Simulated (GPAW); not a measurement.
An input for GPAW 26.7.0 (SnSe (Pnma)):

```python
import json
import numpy as np
from gpaw.mpi import world
from gpaw.response.g0w0 import G0W0

gw = G0W0('full.gpw',
    filename='gw',
    kpts=[0, 4, 12],
    bands=(38, 42),
    ecut=65,
    nbands=253,
    integrate_gamma='WS',
    ppa=True)
gw.calculate()
res = {mode: {k: v for k, v in r.items() if k != 'sigma_eskwn'}
       for mode, r in gw.all_results.items()}

if world.rank == 0:
    with open('result.json', 'w') as f:
        json.dump(res, f, default=lambda x: x.tolist())
```

The database entry behind the starting cell differs from later determinations by our own check (an axis about 0.9 % long against later determinations), so it need not match the best structure at ambient conditions.

```sh
mpirun -n 8 gpaw python run.py
```

The stored states that it reads are on a 2×4×4 mesh. Symmetry: Pnma, No. 62, orthorhombic system. The conventional cell has a = 11.420 Å, b = 4.190 Å, c = 4.460 Å, α = 90.00°, β = 90.00°, γ = 90.00°. Nearest to Sn lie 5 Se at 2.69 to 3.32 Å. Se has 5 Sn at 2.69 to 3.32 Å nearest. Farther neighbours and most contacts between anions are not listed.

Q: Estimate wall time and host memory on 8 MPI ranks of Arm Neoverse V1, shared host.

It took 9.5 min; on shared hardware allow 4.7 min to 19 min. Peak host memory was 4.1 GiB.

The screening grows as filled bands × empty bands × pairs of k points, times the square of the screening basis for the matrix.

[Paths, hosts, dates, memory and timing lines, banners, echoed tables and standing remarks are left out of the program output.]

[Logs are printed without paths, hosts, clocks, repeated set-up lines and the standing remarks that a program may print on its own settings, such as how far it seeks lower states.]

[Runs of the session that timed out or met a known fault of the program may be left out.]

[Hosts, paths, dates, database ids (printed as entryN), source tags and the programs' standing remarks are cut or masked in the printed files.]
